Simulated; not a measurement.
# BP: band edges against volume

Wanted: the band edges of BP over a range of volumes.

Program: an electronic-structure code. Level of theory: DFT LDA, scalar-relativistic, plane waves, PAW. Results are calculated unless marked as measured.

## 1. Set-up

The structure is cubic, space group F-43m (No. 216). The conventional cell has a = 4.538 Å, b = 4.538 Å, c = 4.538 Å, α = 90.00°, β = 90.00°, γ = 90.00°. B has 4 P at 1.97 Å nearest. Nearest to P lie 4 B at 1.97 Å. Farther neighbours are not listed.

Structure file:

```cif
data_structure
_symmetry_space_group_name_H-M 'F-43m'
_symmetry_Int_Tables_number 216
_cell_length_a 4.5380
_cell_length_b 4.5380
_cell_length_c 4.5380
_cell_angle_alpha 90.000
_cell_angle_beta 90.000
_cell_angle_gamma 90.000
_cell_volume 93.45
loop_
_atom_site_label
_atom_site_type_symbol
_atom_site_symmetry_multiplicity
_atom_site_Wyckoff_symbol
_atom_site_fract_x
_atom_site_fract_y
_atom_site_fract_z
_atom_site_occupancy
B1 B 4 a 0.00000 0.00000 0.00000 1
P1 P 4 c 0.25000 0.25000 0.25000 1
```

## 2. Run at the given cell

The cell keeps its given size, so that the results do not carry the functional's error in volume. Symmetry or small forces leave the ions in place.

Input file input.yaml:

```yaml
crystal:
  lattice:
    - [0.0, 2.269, 2.269]
    - [2.269, 0.0, 2.269]
    - [2.269, 2.269, 0.0]
  atoms:
    - { symbol: B, position: [0.0, 0.0, 0.0] }
    - { symbol: P, position: [0.75, 0.75, 0.75] }
kpoints:
  mp_grid: { grid: [10, 10, 10] }
hamiltonian:
  xc: lda
scf:
  occupations: { method: gaussian, width: 0.02 }
output:
  forces: true
  stress: true
  eigenvalues: true
  populations: true
  write_density: true
  write_potential: true
  elf: true
  volumetric_format: npy
```

The run is started by

```
$ dft run input.yaml --threads 4 --pin off --max-ram 8192MiB --backend cpu --events-out ev --progress --plain --runs-dir out
```

Numbers of over 12 decimals in the logs are rounded to 6 here.

The program printed:

```text
Engine: dft, aarch64-unknown-linux-gnu
Pseudopotentials: kind: paw
Pseudopotential: B, paw, valence charge 3, recommended cutoff 420 eV (normal), B.paw
Pseudopotential: P, paw, valence charge 5, recommended cutoff 420 eV (normal), P.paw
Functional definition: SPW92
  exchange = slater_x
  correlation = pw_c
Crystal: 2 atoms, lattice volume = 23.363 Å³
Basis set: ecut = 420 eV, 459 PW (Γ)
Bands: 8, of which v1, the nominal top of the filled ones, is band 4 counted from 1 (3 counted from 0)
Symmetry: 24 space group operations
Space group: F-43m (ITA 216), of the structure as read, at distance tolerance 2.9e-5 Å
k-points: 47 of 1000 (time reversal used)
Non-local potential: B, projectors of the file, l = 0: 2, l = 1: 2, l = 2: 1
Non-local potential: P, projectors of the file, l = 0: 2, l = 1: 2, l = 2: 2
PAW form: soft (Blöchl's): semilocal exchange-correlation on the pseudo side does not see the compensation charge
PAW frozen core: B, regenerated for the run's functional, and the local potential with it (the file was generated under x = pbe(κ = 0.804, μ = 0.219515), c = pbe(β = 0.066725))
PAW frozen core: P, regenerated for the run's functional, and the local potential with it (the file was generated under x = pbe(κ = 0.804, μ = 0.219515), c = pbe(β = 0.066725))
PAW one-centre angular grid: B, 110 points (default); XC on 64 Gauss nodes
PAW one-centre angular grid: P, 110 points (default); XC on 64 Gauss nodes
Initial density: superposition of atomic densities (neutral atoms: chi_scale 0, normalization atom), corrected by the library's trained network
Initial wavefunctions: pseudopotential atomic-orbital guess
Functional: x = slater, c = lda
SCF iter   1: F=—  HF=-876.626743 eV  |F-HF|=—  |Δ(HF+E_count)|=         —  Δρ=5.33e-3  dr2=5.44e-3  ethr=1.77e-3  ⟨swp⟩=6.1  Hψ=3526  notcnv=0
preconditioner: auto → none  [insulator: Δε(μ)=1.178 eV  Ē_g=12.699 eV  σ=0.020 eV  W_gap=1.00  n_scr=0 (ndim 8)  ℏωp=21.7 eV  f_vac=0.000  D(μ)=0.00/eV (n_scr^D=0)  ε∞_Penn≈3.9]
SCF iter   2: F=—  HF=-876.625765 eV  |F-HF|=—  |Δ(HF+E_count)|=   9.78e-4  Δρ=2.40e-3  dr2=8.90e-4  ethr=6.80e-5  ⟨swp⟩=2.6  Hψ=1038  notcnv=0
SCF iter   3: F=—  HF=-876.625554 eV  |F-HF|=—  |Δ(HF+E_count)|=   2.11e-4  Δρ=1.09e-3  dr2=1.31e-4  ethr=1.11e-5  ⟨swp⟩=2.8  Hψ=629  notcnv=0
SCF iter   4: F=—  HF=-876.625535 eV  |F-HF|=—  |Δ(HF+E_count)|=   1.93e-5  Δρ=2.97e-4  dr2=1.21e-5  ethr=1.64e-6  ⟨swp⟩=1.0  Hψ=376  notcnv=0
SCF iter   5: F=—  HF=-876.625534 eV  |F-HF|=—  |Δ(HF+E_count)|=   1.26e-6  Δρ=4.07e-5  dr2=3.45e-7  ethr=1.52e-7  ⟨swp⟩=1.7  Hψ=491  notcnv=0
SCF iter   6: F=-876.625534 eV  HF=-876.625534 eV  |F-HF|=4.03e-10  |Δ(HF+E_count)|=   6.95e-8  Δρ=2.49e-6  dr2=1.00e-9  ethr=1.25e-9  ⟨swp⟩=9.4  Hψ=2666  notcnv=0
SCF 1 converged in 6 iterations: F = -876.625534 eV  dr2 = 1.00e-9
  greatest PAW one-centre occupation: 0.770 electrons in one spin orbital (limit 2), on the P atom at site 1 (counted from 0), in its partial waves of l = 0
SCF converged after 6 iterations
Free energy (F): -876.625534 eV
Harris-Foulkes:  -876.625534 eV  (|F-HF|=4.03e-10)
Internal energy: -876.625534 eV  (E = F + TS)
E sigma→0 (E₀):  -876.625534 eV
Fermi energy:    9.648945 eV
--- Per-component energies (eV) ---
  E_band       = 20.743120
  E_kinetic    = 122.031096
  E_local      = -70.105458  (includes V_loc(G=0)·N_el)
  E_nonlocal   = 46.886893
  E_hartree    = 16.965195
  E_xc         = -94.408392
  E_vxc        = -100.556913  (∫ρ·V_xc dr)
  E_paw        = -612.666534  (= ΣΔE_a)
  E_vpaw       = -11.442909  (= ΣTr[D̂ρ^β])
  E_aug_tail   = -0.000000  (compensation charges beyond the density's cutoff)
  E_ewald      = -285.491518
  E_core_change = 0.163186  (= ΣΔE_core)
  E_smearing   = -0.000000  (= −TS)
  E_closure    = -0.000000  (closes the sum)
  Σ components = -876.625534   (vs F -876.625534, Δ=0.00e0)
--- Forces (eV/Å), atoms counted from 1 ---
  atom   1  B     -0.00000000    -0.00000000     0.00000000
  atom   2  P      0.00000000    -0.00000000     0.00000000
  max |Σ_I F_I| component: 2.04e-16 eV/Å
--- Stress (GPa, compression-positive) ---
       -5.226258       0.000000      -0.000000
        0.000000      -5.226258       0.000000
       -0.000000       0.000000      -5.226258
  P = ⅓ Tr σ = -5.2263 GPa (-52.263 kbar)
--- Band table (eV; the first three rows and the last of 47) ---
  k-point 0: bands = ["-6.3400", "9.0554", "9.0554", "9.0554", "12.4317", "12.4317", "12.4317", "16.4057"]
  k-point 1: bands = ["-6.1602", "7.7645", "8.7624", "8.7624", "12.8361", "12.8361", "12.8540", "16.9163"]
  k-point 2: bands = ["-5.6275", "5.4335", "8.2064", "8.2064", "13.0503", "13.5479", "13.5479", "18.0341"]
  k-point 46: bands = ["-1.2641", "1.0461", "3.5165", "3.6783", "13.5905", "14.3669", "17.2449", "17.6257"]
--- Löwdin populations: 2 sites ---
  site symbol       q [e]
     0      B      3.6820
     1      P      4.2570
  spilling = 0.007613 (of n_electrons = 8.000000)
```

The job ended after 0.46 s (4 threads of Arm Neoverse V2, shared host; peak memory 0.28 GiB).

Numbers from this step:

- free energy: -876.6255 eV
- pressure: -5.226 GPa
- energy per atom: -438.3128 eV
- volume per atom: 11.68 Å³
- VBM k: 0, 0, 0
- CBM k: 0, 0.4, 0.4
- gap on the ground-state mesh: 1.187 eV
- direct gap on the ground-state mesh: 3.376 eV

Valence density in the ac plane of a cell with a along [110], b along [-110] and c along [001] of the cube at fractional y = 0.000, with atoms of B and P within 0.2 Å of it. It is the smooth field of the valence electrons, not physical close to the nuclei.

Ten even steps from '_' (0.05 e/Å³) to '@' (0.86 e/Å³), each cell a mean:
```
****==::....--++******==::....--++**
**==::______..--++**==::______..--++
--::..________..----::..________..--
..______________....______________..
____________________________________
______..::::..__________..::::..____
____::==**++--..______::==**++--..__
__..==**++**++::..__..==**++**++::..
::--**++..::**++::::--**++..::**++::
++**@@%%--++@@%%++++**@@%%--++@@%%++
##@@@@@@##%%@@@@%%##@@@@@@##%%@@@@%%
==%%##++====**%%**==%%##++====**%%**
```
Columns run along a (6.4 Å), rows up along c (4.5 Å), edges of the conventional cell, whose origin can differ from the input's. Atoms in or near the plane, at fractional coordinates: B at (0.50, 0.00), B at (0.00, 0.00), P at (0.75, 0.25), P at (0.25, 0.25).

Electrostatic potential energy in the ac plane of a cell with a along [110], b along [-110] and c along [001] of the cube at fractional y = 0.000, with atoms of B and P within 0.2 Å of it. With pseudopotentials it is smooth inside the atoms' cores, unlike the true potential.

Values in eV, 7 rows by 16 columns, each cell a mean:
```
-32  -9   8  11  11  10   1 -25 -32  -9   8  11  11  10   1 -25
  8  10  11  12  12  12  11   9   8  10  11  12  12  12  11   9
 11  12  12  12  12  12  12  11  11  12  12  12  12  12  12  11
 12  11   8   4   3   7  10  11  12  11   8   4   3   7  10  11
 11   7 -13 -43 -48 -27   1  10  11   7 -13 -43 -48 -27   1  10
  3   3 -18 -52 -56 -35  -2   4   3   3 -18 -52 -56 -35  -2   4
-45 -17   2  -4  -6   1  -5 -36 -45 -17   2  -4  -6   1  -5 -36
```
Columns run along a (6.4 Å; values clipped at the 3rd and 97th percentile), rows up along c (4.5 Å), edges of the conventional cell, whose origin can differ from the input's. Atoms in or near the plane, at fractional coordinates: B at (0.50, 0.00), B at (0.00, 0.00), P at (0.75, 0.25), P at (0.25, 0.25).

ELF in the ac plane of a cell with a along [110], b along [-110] and c along [001] of the cube at fractional y = 0.000, with atoms of B and P within 0.2 Å of it. It is the smooth field of the valence electrons, not physical close to the nuclei.

Values, 7 rows by 16 columns, each cell a mean:
```
0.29 0.41 0.41 0.25 0.21 0.34 0.44 0.33 0.29 0.41 0.41 0.25 0.21 0.34 0.44 0.33
0.47 0.33 0.14 0.04 0.02 0.08 0.25 0.43 0.47 0.33 0.14 0.04 0.02 0.08 0.25 0.43
0.11 0.07 0.06 0.09 0.10 0.07 0.06 0.09 0.11 0.07 0.06 0.09 0.10 0.07 0.06 0.09
0.04 0.12 0.33 0.52 0.56 0.42 0.19 0.06 0.04 0.12 0.33 0.52 0.56 0.42 0.19 0.06
0.21 0.43 0.53 0.30 0.25 0.44 0.52 0.29 0.21 0.43 0.53 0.30 0.25 0.44 0.52 0.29
0.59 0.83 0.84 0.32 0.15 0.68 0.88 0.70 0.59 0.83 0.84 0.32 0.15 0.68 0.88 0.70
0.20 0.66 0.86 0.74 0.67 0.83 0.80 0.36 0.20 0.66 0.86 0.74 0.67 0.83 0.80 0.36
```
Columns run along a (6.4 Å), rows up along c (4.5 Å), edges of the conventional cell, whose origin can differ from the input's. Atoms in or near the plane, at fractional coordinates: B at (0.50, 0.00), B at (0.00, 0.00), P at (0.75, 0.25), P at (0.25, 0.25).

## 3. Another volume, V/V0 1.06

The next volume of the series.

The cell differs from the one that the last finished run ended in (a 3.209 → 3.272 Å, b 3.209 → 3.272 Å, c 3.209 → 3.272 Å).

input.yaml, the sections that differ from step 2:

```yaml
crystal:
  lattice:
    - [0.0, 2.3135014941, 2.3135014941]
    - [2.3135014941, 0.0, 2.3135014941]
    - [2.3135014941, 2.3135014941, 0.0]
  atoms:
    - { symbol: B, position: [0.0, 0.0, 0.0] }
    - { symbol: P, position: [0.75, 0.75, 0.75] }
output:
  forces: true
  stress: true
  eigenvalues: true
# kpoints, hamiltonian, scf: as in step 2
```

The program printed:

```text
[...]
Crystal: 2 atoms, lattice volume = 24.765 Å³
Basis set: ecut = 420 eV, 531 PW (Γ)
Bands: 8, of which v1, the nominal top of the filled ones, is band 4 counted from 1 (3 counted from 0)
Symmetry: 24 space group operations
[...]
k-points: 47 of 1000 (time reversal used)
[...]
SCF iter   1: F=—  HF=-876.544048 eV  |F-HF|=—  |Δ(HF+E_count)|=         —  Δρ=5.21e-3  dr2=5.90e-3  ethr=1.77e-3  ⟨swp⟩=6.1  Hψ=3507  notcnv=0
[...]
SCF iter   6: F=-876.542714 eV  HF=-876.542714 eV  |F-HF|=1.54e-9  |Δ(HF+E_count)|=   1.98e-8  Δρ=2.67e-6  dr2=2.12e-9  ethr=1.25e-9  ⟨swp⟩=5.3  Hψ=1910  notcnv=0
SCF 1 converged in 6 iterations: F = -876.542714 eV  dr2 = 2.12e-9
[...]
SCF converged after 6 iterations
Free energy (F): -876.542714 eV
[...]
Internal energy: -876.542714 eV  (E = F + TS)
E sigma→0 (E₀):  -876.542714 eV
Fermi energy:    8.907113 eV
[...]
--- Stress (GPa, compression-positive) ---
      -13.306296       0.000000      -0.000000
        0.000000     -13.306296       0.000000
       -0.000000       0.000000     -13.306296
  P = ⅓ Tr σ = -13.3063 GPa (-133.063 kbar)
--- Band table (eV; the first three rows and the last of 47) ---
[...]
```

Run time: 0.36 s. Hardware: 4 threads; peak memory 0.27 GiB.

Numbers from this step:

```
free energy                         : -876.5427 eV
pressure                            : -13.31 GPa
energy per atom                     : -438.2714 eV
volume per atom                     : 12.38 Å³
gap on the ground-state mesh        : 1.253 eV
direct gap on the ground-state mesh : 3.293 eV
```

At this level the gap is 1.25 eV on the k-mesh of the self-consistent run, which can miss the band edges.

## 4. Bands over the whole zone, band mesh 18×18×18, V/V0 1.06

A mesh of 18×18×18 points at fixed density shows where the extrema lie and feeds the interpolation.

input.yaml, the sections that differ from step 3:

```yaml
kpoints:
  mp_grid: { grid: [10, 10, 10] }
  band_path:
    path:
      - [[0.0, 0.0, 0.0], [-0.5, -0.5, 0.0], [-0.375, -0.375, 0.25]]
      - [[-0.375, 0.0, 0.375], [0.0, 0.0, 0.0], [0.0, 0.0, 0.5], [-0.5, -0.25, 0.25], [-0.5, -0.5, 0.0]]
    npoints: 8
scf:
  occupations: { method: gaussian, width: 0.01 }
  n_extra_bands: 8
output:
  eigenvalues: true
  boltztrap: { nscf_kmesh: [18, 18, 18] }
checkpoint:
  read: start.run
  write: ck
  compress: false
  write_wavefunctions: false
  write_every: 100000
# crystal, hamiltonian: as in step 3
```

The program printed:

```text
[...]
Crystal: 2 atoms, lattice volume = 24.765 Å³
Basis set: ecut = 420 eV, 531 PW (Γ)
Bands: 12, of which v1, the nominal top of the filled ones, is band 4 counted from 1 (3 counted from 0)
Symmetry: 24 space group operations
[...]
k-points: 47 of 1000 (time reversal used)
[...]
Stability of the state it starts from, as read at its close in the unpolarized treatment: not read negative (Ritz values of 1 − χ₀K, real part plus size of imaginary part, from 1.0 to 2.2, by its mixing steps under the symmetry group of the SCF that read it)
[...]
iter 1 solved again at ethr=1.73e-6 eV; its pass at ethr=3.10e-3 eV (dr2=1.38e-4 eV) is discarded
SCF iter   1: F=—  HF=-876.542715 eV  |F-HF|=—  |Δ(HF+E_count)|=         —  Δρ=2.73e-6  dr2=1.91e-9  ethr=1.73e-6  ⟨swp⟩=3.3  Hψ=6018  notcnv=0
eigensolver tolerance schedule: the retry pair's looser diagonalisation over-reported the residual by 72246.81 of it (diagonalisation noise at an unbounded share of the residual, at the tolerance the schedule requests for it); recorded, not acted on — ethr = c·dr2/N_el stays at c = 1.0e-1
[...]
SCF iter   2: F=—  HF=-876.542714 eV  |F-HF|=—  |Δ(HF+E_count)|=   6.44e-7  Δρ=6.38e-7  dr2=8.62e-11  ethr=2.39e-11  ⟨swp⟩=5.8  Hψ=2556  notcnv=0
SCF iter   3: F=-876.542714 eV  HF=-876.542714 eV  |F-HF|=1.14e-13  |Δ(HF+E_count)|=  7.73e-12  Δρ=3.25e-7  dr2=1.59e-11  ethr=1.08e-12  ⟨swp⟩=1.0  Hψ=1470  notcnv=0
SCF 1 converged in 3 iterations: F = -876.542714 eV  dr2 = 1.59e-11
[...]
NSCF: frozen V_eff on 50 k-points
[...]
SCF converged after 3 iterations
Free energy (F): -876.542714 eV
[...]
Internal energy: -876.542714 eV  (E = F + TS)
E sigma→0 (E₀):  -876.542714 eV
Fermi energy:    8.907197 eV
[...]
--- Band table (eV; the first three rows and the last of 47) ---
  k-point 0: bands = [-6.6099, 8.2807, 8.2807, 8.2807, 11.5739, 11.5739, 11.5739, 14.7619, ... 4 higher]
  k-point 1: bands = [-6.4385, 7.0286, 8.0029, 8.0029, 11.9355, 11.9574, 11.9574, 15.3339, ... 4 higher]
  k-point 2: bands = [-5.9318, 4.7815, 7.4716, 7.4716, 12.0274, 12.6461, 12.6461, 16.6124, ... 4 higher]
  k-point 46: bands = [-1.8727, 0.5157, 3.0534, 3.2202, 12.8031, 13.4445, 16.1405, 16.5031, ... 4 higher]
```

Elapsed: 1.3 s, on 4 threads; peak memory 0.27 GiB; 4.6 s of CPU time.

Electronic bands along the path, in eV, zero at the Fermi level of the run; v1 is the highest filled band, c1 the lowest empty one:

```csv
point,v3,v2,v1,c1,c2,c3,c4
Γ,-0.63,-0.63,-0.63,2.67,2.67,2.67,5.86
halfway,-4.26,-3.21,-3.21,1.15,4.19,6.72,6.72
X,-8.82,-4.52,-4.52,0.78,0.97,10.79,10.79
halfway,-8.71,-5.41,-4.38,1.02,2.29,10.12,10.35
U,-8.43,-6.51,-3.94,1.50,5.14,8.63,9.38
jump to K,-8.43,-6.51,-3.94,1.50,5.14,8.63,9.38
halfway,-5.37,-4.29,-1.66,3.71,4.28,5.21,7.17
Γ,-0.63,-0.63,-0.63,2.67,2.67,2.67,5.86
halfway,-5.28,-1.69,-1.69,3.06,3.98,3.98,8.31
L,-9.23,-2.30,-2.30,2.79,4.00,4.00,9.08
halfway,-8.68,-4.95,-3.57,3.46,4.33,7.23,8.66
W,-8.33,-5.99,-5.79,4.61,5.89,6.17,6.47
halfway,-8.61,-5.29,-5.22,2.25,2.59,9.09,9.74
X,-8.82,-4.52,-4.52,0.78,0.97,10.79,10.79
```

The electronic bands as a text plot (rows in eV, shown from -8.6 to 5.5 only):

```
    5.2 |    +            +   +++                       +  +
    4.6 |                +       ++                 +  + ++
    4.0 |  ++ ++                +  ++       +++++++++++ +  ++
    3.4 |                     +++++++    +++        ++++    +
    2.9 |++     ++      +   ++     +++++++++++++++++         +
    2.3 | +++     +    +   +                                 +
    1.7 |    +            +                                   ++
    1.1 |     ++++ +++++++                                     ++
    0.5 |         ++++
   -0.1 |
   -0.7 |**                        ******
   -1.3 | *                      **  *  ****
   -1.9 |  **                   *  **       ****
   -2.4 |    *                **   **    **     *****
   -3.0 |    ***            **   **                 **
   -3.6 |       **         *               *          *
   -4.2 |     **  *** *****     ***                  * *
   -4.8 |            **                               * *     ***
   -5.4 |       **     *      ***           *          * *  **
   -6.0 |               *   **                          *****
   -6.6 |                ***  **             **
   -7.2 |         *
   -7.7 |                   **                 *
   -8.3 |          **    ***                           *******
         Γ           X  U|K            Γ         L        W     X
```

The path shows an indirect gap of 1.27 eV (valence top at Γ, conduction bottom between Γ and X). The least direct gap is 3.29 eV.

## 5. Effective masses, V/V0 1.06

Central differences along 13 directions give the curvature at each extremum. Two step lengths are used, which the caption names.

input.yaml, the sections that differ from step 4:

```yaml
kpoints:
  mp_grid: { grid: [10, 10, 10] }
output:
  eigenvalues: true
  eigenstates:
    kpoints:
      - [0.0, 0.407080598, 0.407080598]
      - [0.0, 0.41002624, 0.41002624]
      - [0.002945642, 0.407080598, 0.41002624]
      - [0.002945642, 0.41002624, 0.407080598]
      - [0.002082883, 0.409163481, 0.411246364]
      - [-0.002082883, 0.409163481, 0.407080598]
      - [0.002082883, 0.411246364, 0.409163481]
      - [-0.002082883, 0.407080598, 0.409163481]
      [... 98 more points cut here ...]
# crystal, hamiltonian, scf, checkpoint: as in step 4
```

The program printed:

```text
[...]
Crystal: 2 atoms, lattice volume = 24.765 Å³
Basis set: ecut = 420 eV, 531 PW (Γ)
Bands: 12, of which v1, the nominal top of the filled ones, is band 4 counted from 1 (3 counted from 0)
Symmetry: 24 space group operations
[...]
k-points: 47 of 1000 (time reversal used)
[...]
SCF iter   3: F=-876.542714 eV  HF=-876.542714 eV  |F-HF|=1.14e-13  |Δ(HF+E_count)|=  7.73e-12  Δρ=3.25e-7  dr2=1.59e-11  ethr=1.08e-12  ⟨swp⟩=1.0  Hψ=1470  notcnv=0
SCF 1 converged in 3 iterations: F = -876.542714 eV  dr2 = 1.59e-11
[...]
SCF converged after 3 iterations
Free energy (F): -876.542714 eV
[...]
Internal energy: -876.542714 eV  (E = F + TS)
E sigma→0 (E₀):  -876.542714 eV
Fermi energy:    8.907197 eV
[...]
--- Band table (eV; the first three rows and the last of 47) ---
  k-point 0: bands = [-6.6099, 8.2807, 8.2807, 8.2807, 11.5739, 11.5739, 11.5739, 14.7619, ... 4 higher]
  k-point 1: bands = [-6.4385, 7.0286, 8.0029, 8.0029, 11.9355, 11.9574, 11.9574, 15.3339, ... 4 higher]
  k-point 2: bands = [-5.9318, 4.7815, 7.4716, 7.4716, 12.0274, 12.6461, 12.6461, 16.6124, ... 4 higher]
  k-point 46: bands = [-1.8727, 0.5157, 3.0534, 3.2202, 12.8031, 13.4445, 16.1405, 16.5031, ... 4 higher]
```

Run time: 0.88 s. Hardware: 4 threads; peak memory 0.27 GiB; 3 s of CPU time.

This step gave:

| Quantity | Value |
| --- | --- |
| gap | 1.252 eV |
| least direct gap at the extrema | 3.293 eV |

Principal masses from central differences at 0.008 and 0.03 1/Å; none where several bands meet, where no mass tensor could be fitted or where the gap at the point is too small for a parabola. Band extrema:

```csv
band,point,k1,k2,k3,valleys in the zone,degeneracy,E - E_VBM (eV),direct gap there (eV),m1 (m_e),m2 (m_e),m3 (m_e),DOS mass of one valley (m_e),conductivity mass (m_e),non-parabolicity (1/eV)
conduction,Γ-X 0.81,0,0.4071,0.4071,6,1,1.252,4.963,0.234,0.234,1.26,0.41,0.321,-
valence,Γ,0,0,0,1,3,0,3.293,-,-,-,-,-,-
```

Cartesian directions of the cell. Directional masses, by row:

```csv
band,point,branch from the edge,offset from the edge (eV),m along 100 (m_e),m along 010 (m_e),m along 001 (m_e),m along 110 (m_e),m along 101 (m_e),m along 011 (m_e),m along 111 (m_e)
conduction,Γ-X 0.81,1,0,1.2,0.231,0.231,0.4,0.4,0.236,0.319
valence,Γ,1,0,0.316,0.316,0.316,2.41,2.41,2.41,0.653
valence,Γ,2,0,0.265,0.265,0.265,0.265,0.265,0.265,0.653
valence,Γ,3,0,0.265,0.265,0.265,0.153,0.153,0.153,0.131
```

The band alignment (eV, zero at the valence-band maximum):

```csv
,energy (eV)
conduction Γ-X 0.81,1.25
valence Γ,0.00
valence Γ,0.00
valence Γ,0.00
```

At V/V0 = 1.06 the gap is 1.25 eV, from Γ to Γ–X at 0.81.

(Part 1 of 3 ends here.)

[Launcher and loader lines and one remark on files are left out of these logs.]

[Logs are printed without paths, hosts, clocks, repeated set-up lines and the standing remarks that a program may print on its own settings, such as how far it seeks lower states.]

[Hosts, paths, dates, database ids (printed as entryN), source tags and the programs' standing remarks are cut or masked in the printed files.]
